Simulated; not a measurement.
# How CaS (Oldhamite, Fm-3m) expands on warming, part 3 of 3

How much does CaS (Oldhamite) expand with temperature?

Measurements to reproduce:
- heat capacity C_P per formula unit 47.4 J/mol/K near room temperature (given in “High-Throughput Prediction of Finite-Temperature Properties using the Quasi-Harmonic Approximation”, 2016, arXiv:1603.06924)

DFT LDA, scalar-relativistic, plane waves, PAW.

So far. Step 5 (A new level, relaxed again): The residual pressure is 0.0089 GPa, small enough for phonons. Step 6 (The quasi-harmonic study, cutoff 550 eV, k-mesh 8×8×8): At 298 K the volume expansion is 39.8 × 10⁻⁶/K and B_T is 63.6 GPa. The relaxed cell has a = 5.564 Å (conventional setting).

The database entry behind the starting cell differs from later determinations by our own check (0.1 to 0.3 % short, probably kX units), so it need not match the best structure at ambient conditions.

## 7. Phonons on strained cells, cutoff 487.2 eV, k-mesh 12×12×12 (continued)

Quasi-harmonic; a, b, c are the run's own cell vectors. Expansion, by row:

```tsv
T (K)	a (Å)	b (Å)	c (Å)	alpha (deg)	beta (deg)	gamma (deg)	cell volume (Å³/cell)	alpha_a (1e-6/K)	alpha_b (1e-6/K)	alpha_c (1e-6/K)	alpha_V (1e-6/K)	C_P (J/mol-atom/K)	C_V (J/mol-atom/K)	S (J/mol-atom/K)	B_T (GPa)	B_S (GPa)	Grueneisen	extrapolation	fit error (1e-6/K)
0	3.943	3.943	3.943	60	60	60	43.34	0	0	0	0	0	0	0	66.38	66.38	-	0	0
50	3.943	3.943	3.943	60	60	60	43.35	1.55	1.55	1.55	4.65	3.686	3.685	1.227	66.34	66.36	1.094	0	0
100	3.944	3.944	3.944	60	60	60	43.37	6.66	6.66	6.66	19.98	12.87	12.83	6.73	66.01	66.18	1.342	0	0
150	3.945	3.945	3.945	60	60	60	43.43	9.9	9.9	9.9	29.69	18.2	18.09	13.08	65.46	65.87	1.405	0	0
200	3.948	3.948	3.948	60	60	60	43.5	11.62	11.62	11.62	34.87	20.91	20.71	18.73	64.85	65.5	1.43	0	0.01
250	3.95	3.95	3.95	60	60	60	43.58	12.63	12.63	12.63	37.9	22.41	22.11	23.57	64.2	65.08	1.444	0	0.01
298.1	3.952	3.952	3.952	60	60	60	43.66	13.28	13.28	13.28	39.85	23.31	22.91	27.6	63.57	64.67	1.453	0	0.01
300	3.953	3.953	3.953	60	60	60	43.66	13.3	13.3	13.3	39.91	23.34	22.93	27.75	63.54	64.65	1.454	0	0.01
350	3.955	3.955	3.955	60	60	60	43.75	13.79	13.79	13.79	41.38	23.95	23.45	31.39	62.87	64.2	1.462	0	0.01
400	3.958	3.958	3.958	60	60	60	43.84	14.19	14.19	14.19	42.56	24.39	23.8	34.62	62.19	63.74	1.468	0	0.01
450	3.961	3.961	3.961	60	60	60	43.94	14.52	14.52	14.52	43.57	24.73	24.04	37.51	61.5	63.27	1.475	0	0.01
500	3.964	3.964	3.964	60	60	60	44.03	14.83	14.83	14.83	44.48	25.01	24.21	40.13	60.8	62.8	1.481	0	0.01
550	3.967	3.967	3.967	60	60	60	44.13	15.11	15.11	15.11	45.34	25.24	24.34	42.53	60.09	62.31	1.487	0	0.01
600	3.97	3.97	3.97	60	60	60	44.23	15.38	15.38	15.38	46.15	25.45	24.44	44.73	59.37	61.82	1.493	0	0.01
650	3.973	3.973	3.973	60	60	60	44.34	15.65	15.65	15.65	46.96	25.64	24.51	46.78	58.64	61.33	1.5	0	0.01
700	3.976	3.976	3.976	60	60	60	44.44	15.92	15.92	15.92	47.76	25.81	24.57	48.69	57.91	60.82	1.506	0	0.01
750	3.979	3.979	3.979	60	60	60	44.55	16.19	16.19	16.19	48.56	25.98	24.62	50.47	57.16	60.31	1.512	0	0.02
800	3.982	3.982	3.982	60	60	60	44.66	16.46	16.46	16.46	49.38	26.14	24.66	52.15	56.41	59.8	1.519	0	0.03
```

Table of expansion coefficient by temperature; values in 1e-6/K:

```tsv
temperature (K)	volume	principal 1
0	0	0
50	4.65	1.55
100	20.0	6.66
150	29.7	9.9
200	34.9	11.6
250	37.9	12.6
298	39.9	13.3
300	39.9	13.3
350	41.4	13.8
400	42.6	14.2
450	43.6	14.5
500	44.5	14.8
550	45.3	15.1
600	46.1	15.4
650	47.0	15.7
700	47.8	15.9
750	48.6	16.2
800	49.4	16.5
```

Changing the k-mesh (8×8×8 → 12×12×12) and the cutoff (550 → 487.2 eV) takes the volume expansion at 298 K from 39.8 to 39.8 × 10⁻⁶/K and B_T from 63.6 to 63.6 GPa.

## 8. The quasi-harmonic study, cutoff 487.2 eV

Thermal expansion follows from how the free energy of the vibrations (and of the electrons in a metal) changes with strain, so the program makes strained cells, their phonons and a fit in one run.

File input.yaml:

```yaml
crystal:
  lattice:
    - [0.0, 2.7818840338, 2.7818840338]
    - [2.7818840338, 0.0, 2.7818840338]
    - [2.7818840338, 2.7818840338, 0.0]
  atoms:
    - { symbol: Ca, position: [0.0, 0.0, 0.0] }
    - { symbol: S, position: [0.5, 0.5, 0.5] }
kpoints:
  mp_grid: { grid: [8, 8, 8] }
hamiltonian:
  xc: lda
scf:
  occupations: { method: fixed }
output:
  eigenvalues: true
phonons:
  method: dfpt
  qmesh: [4, 4, 4]
  temperatures: { t_max: 800.0, t_step: 50 }
  thermal_expansion: {}
```

Launch:

```
dft run input.yaml --threads 4 --pin off --max-ram 16384MiB --backend cpu --events-out ev --progress --plain --runs-dir out
```

Numbers of over 12 decimals in the logs are rounded to 6 here.

The log of the run:

```text
[...]
Crystal: 2 atoms, lattice volume = 43.057 Å³
Basis set: ecut = 487.2 eV, 1067 PW (Γ), exchange–correlation on 60×60×60 points (8 copies of the dense FFT grid, shifted against one another)
Bands: 12, of which v1, the nominal top of the filled ones, is band 8 counted from 1 (7 counted from 0)
Symmetry: 48 space group operations
[...]
800.00    3.98239    3.98239    3.98239    44.6598 |   16.46   16.46   16.46   49.37 |   45.64 |    52.289    49.330 |    56.42    59.80
[...]
vibrations' free energy: its fit passes through its cells
  the electrons' free energy at temperature is not in it: every band gap is over 0.83 eV
  free energies summed between the sampled wave vectors
[...]
band gaps on the cells' k-points are 1.887 to 2.157 eV
[key lines of the parts left out:]
SCF converged after 8 iterations
Free energy (F): -2646.700707 eV
Fermi energy:    6.494349 eV
P = ⅓ Tr σ = 0.0087 GPa (0.087 kbar)
```

Wall time 4.2 min (4 threads of Intel Xeon Platinum 8488C (Sapphire Rapids), shared host); peak memory 1.1 GiB.

Strained cells of the study; zero-point energy where phonons were solved; the pressures are stresses at a fixed cutoff and can carry an offset from the finite basis. Expansion cells, by row:

```tsv
cell	|a| (Å)	|b| (Å)	|c| (Å)	V (Å³/atom)	E - E_lowest (meV/atom)	pressure, compression positive (GPa)	gap (eV)	zero-point energy (meV/atom)
1	3.934	3.934	3.934	21.53	0	0.002	1.973	-
2	3.966	3.966	3.966	22.05	2.524	-1.536	2.038	-
3	3.903	3.903	3.903	21.02	2.669	1.701	1.904	-
4	3.935	3.935	3.935	21.54	0	-0.021	1.974	38.66
5	3.954	3.954	3.954	21.86	1.034	-1	2.015	37.79
6	3.977	3.977	3.977	22.24	4.671	-2.057	2.06	36.78
7	3.999	3.999	3.999	22.6	10.35	-2.974	2.101	35.84
8	3.896	3.896	3.896	20.9	4.099	2.13	1.887	-
9	3.915	3.915	3.915	21.22	1	1.022	1.932	-
10	4.031	4.031	4.031	23.15	22.64	-4.219	2.157	-
```

Changing the k-mesh (12×12×12 → 8×8×8) takes the volume expansion at 298 K from 39.8 to 39.8 × 10⁻⁶/K and B_T from 63.6 to 63.6 GPa.

## 9. Comparing the runs

Times are for 4 threads of Intel Xeon Platinum 8488C (Sapphire Rapids), shared host. Results by setting:

```tsv
no.	functional	cutoff (eV)	k-mesh	q-mesh	method	pressure (GPa)	volume expansion coefficient at 298 K (1e-6/K)	C_P at 298 K (J/mol-atom/K)	isothermal bulk modulus at 298 K (GPa)	time	memory (GiB)
1	lda	550	8×8×8	4×4×4	dfpt	0	39.84	23.31	63.57	4.6 min	1.2
2	lda	487.2	12×12×12	4×4×4	dfpt	0	39.85	23.31	63.57	12 min	2.6
3	lda	487.2	8×8×8	4×4×4	dfpt	0	39.84	23.31	63.57	4.2 min	1.1
```

The runs together, line volume. Table of expansion coefficient, volume by temperature; values in 1e-6/K:

```tsv
temperature (K)	lda, 550, 8×8×8, 4×4×4, dfpt, 0	lda, 487.2, 12×12×12, 4×4×4, dfpt, 0	lda, 487.2, 8×8×8, 4×4×4, dfpt, 0
0	0	0	0
50	4.65	4.65	4.65
100	20.0	20.0	20.0
150	29.7	29.7	29.7
200	34.9	34.9	34.9
250	37.9	37.9	37.9
298	39.8	39.9	39.8
300	39.9	39.9	39.9
350	41.4	41.4	41.4
400	42.5	42.6	42.5
450	43.6	43.6	43.6
500	44.5	44.5	44.5
550	45.3	45.3	45.3
600	46.1	46.1	46.1
650	47.0	47.0	47.0
700	47.8	47.8	47.8
750	48.5	48.6	48.5
800	49.4	49.4	49.4
```

The runs together, line C_P. The heat capacity, C_P by temperature; values in J/mol-atom/K:

```tsv
temperature (K)	lda, 550, 8×8×8, 4×4×4, dfpt, 0	lda, 487.2, 12×12×12, 4×4×4, dfpt, 0	lda, 487.2, 8×8×8, 4×4×4, dfpt, 0
0	0	0	0
50	3.69	3.69	3.69
100	12.9	12.9	12.9
150	18.2	18.2	18.2
200	20.9	20.9	20.9
250	22.4	22.4	22.4
298	23.3	23.3	23.3
300	23.3	23.3	23.3
350	23.9	23.9	23.9
400	24.4	24.4	24.4
450	24.7	24.7	24.7
500	25.0	25.0	25.0
550	25.2	25.2	25.2
600	25.4	25.4	25.4
650	25.6	25.6	25.6
700	25.8	25.8	25.8
750	26.0	26.0	26.0
800	26.1	26.1	26.1
```

## 10. Summary of results

* settings of these figures: LDA, 487.2 eV, k 12×12×12, q 4×4×4
* volume expansion coefficient at 298 K: 39.85 1e-6/K
* C_P at 298 K: 23.31 J/mol-atom/K
* entropy at 298 K: 27.60 J/mol-atom/K
* isothermal bulk modulus at 298 K: 63.57 GPa
* Grüneisen parameter at 298 K: 1.453
* volume at 298 K: 21.83 Å³/atom
* principal linear expansion coefficients at 298 K: 13.28, 13.28, 13.28 1e-6/K

What this shows: Near room temperature CaS (Oldhamite) expands by 39.8 × 10⁻⁶/K in volume by LDA, with C_P = 23.3 J/(mol K) per mole of atoms and B_T = 63.6 GPa. C_P at room temperature is 93 % of the classical 3R an atom. A measured heat capacity per formula unit near room temperature is 47.4 J/mol/K (arXiv:1603.06924); the calculated 46.6 J/mol/K differs by -2 %. Changing the k-mesh and cutoff moves the volume expansion at 298 K between 39.8 and 39.8 × 10⁻⁶/K, while the CPU time spans a factor of 3.0. The PAW files were made for PBE and are used here under another functional, for which the program regenerates the frozen cores. The cell of these runs is 6 % smaller in volume than the database cell; frequencies and all that rests on them shift with it.

[Logs are printed without paths, hosts, clocks, repeated set-up lines and the standing remarks that a program may print on its own settings, such as how far it seeks lower states.]

[Hosts, paths, dates, database ids (printed as entryN), source tags and the programs' standing remarks are cut or masked in the printed files.]

[A step with changed settings may run another functional than the one named; its input shows which.]
